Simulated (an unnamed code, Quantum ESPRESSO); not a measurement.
# Rb: heat capacity C_V against temperature, fitted and tested on a withheld row

The database entry behind the starting cell lists a temperature near 78 K, so it need not match the best structure at ambient conditions.

System: Rb, 1 Rb in the cell, space group Im-3m. Cell as run: a = 4.810, b = 4.810, c = 4.810 Å, angles 109.5, 109.5, 109.5°, 1 atoms.

Method: DFT PBE, scalar-relativistic, plane waves, PseudoDojo norm-conserving pseudopotentials (Quantum ESPRESSO 7.5). Settings shared by all rows: cutoff 40 Ry, 12×12×12 k-mesh, Marzari-Vanderbilt occupations, smearing width 0.02 Ry, 4×4×4 q-mesh, acoustic sum rule “crystal”, DOS mesh 11×11×11. λ is 0.15 by Gaussian broadening on the dense mesh and 0.14 by the unnamed code's sums without a broadening; neither is converged in the meshes. These are harmonic frequencies at zero temperature: anharmonic shifts and linewidths and thermal expansion are left out. The relaxation ran at 40 Ry, under the 46 Ry recommended for these files; the stress of so short a basis can leave the cell about one per cent too small. The cutoff lies under the value recommended for these files.

Harmonic thermodynamic functions per atom, summed over the density of states scaled to three modes an atom; melting is ignored.

Computed values, one withheld:

```csv
temperature (K),heat capacity C_V (J/mol-atom/K)
0,0.00
50,22.96
100,24.42
200,?
300,24.88
400,24.91
500,24.92
600,24.93
700,24.93
800,24.94
900,24.94
1000,24.94
```

Q: Choose a law, fit it, and give the withheld heat capacity C_V (temperature = 200 K).

**Law.** At high temperature the harmonic heat capacity approaches 3R as C_V = 3R (1 − Θ²/20T² + b/T⁴), a parabola in 1/T², with Θ the second-moment Debye temperature. Only rows above 0.85 × 3R are used. In symbols, C_V = c0 + c1 w + c2 w², w = 10⁴/T², with heat capacity C_V in J/mol-atom/K.

**Fit.** Least squares on 10 rows gives c0 = 24.9438, c1 = -0.53407 and c2 = 0.0095311.

```csv
temperature (K),w,computed,fit,computed − fit
50,4,22.96,22.960,0.000
100,1,24.42,24.419,0.001
300,0.11111,24.88,24.885,-0.005
400,0.0625,24.91,24.910,0.000
500,0.04,24.92,24.922,-0.002
600,0.027778,24.93,24.929,0.001
700,0.020408,24.93,24.933,-0.003
800,0.015625,24.94,24.935,0.005
900,0.012346,24.94,24.937,0.003
1000,0.01,24.94,24.938,0.002
```

The intercept, 24.94, stands against 3R = 24.94 J/(mol K). From the linear term, Θ = √(−20 × 10⁴ c1 / c0) = 65.4 K.

**Prediction.** At temperature = 200 K, w = 0.25, so the law predicts 24.811 J/mol-atom/K. The computed value is 24.81 J/mol-atom/K, within one unit of its last digit of the prediction. The row lies between fitted rows, so this is an interpolation. The miss is of the size of the rounding of the printed values.

Measured cost of this study's runs, whether or not they are used above (PBE, Rb, 1 atom, k-mesh 12×12×12, cutoff 40 Ry, q-mesh 4×4×4), on shared hosts:

| program | run | hardware | wall time |
| --- | --- | --- | --- |
| Quantum ESPRESSO's ph.x | phonons by linear response | 4 MPI ranks of Arm Neoverse N1 | 55 min |
| Quantum ESPRESSO's matdyn.x | phonon density of states, Eliashberg function | 1 thread of Arm Neoverse N1 | 3.2 s |

Each time is that of one step. Some steps read the files of earlier runs, which need not all be listed here.

[Host names and launcher messages were left out of these logs when they were recorded.]

[Logs are printed without paths, hosts, clocks, repeated set-up lines and the standing remarks that a program may print on its own settings, such as how far it seeks lower states.]

[Hosts, paths, dates, database ids (printed as entryN), source tags and the programs' standing remarks are cut or masked in the printed files.]
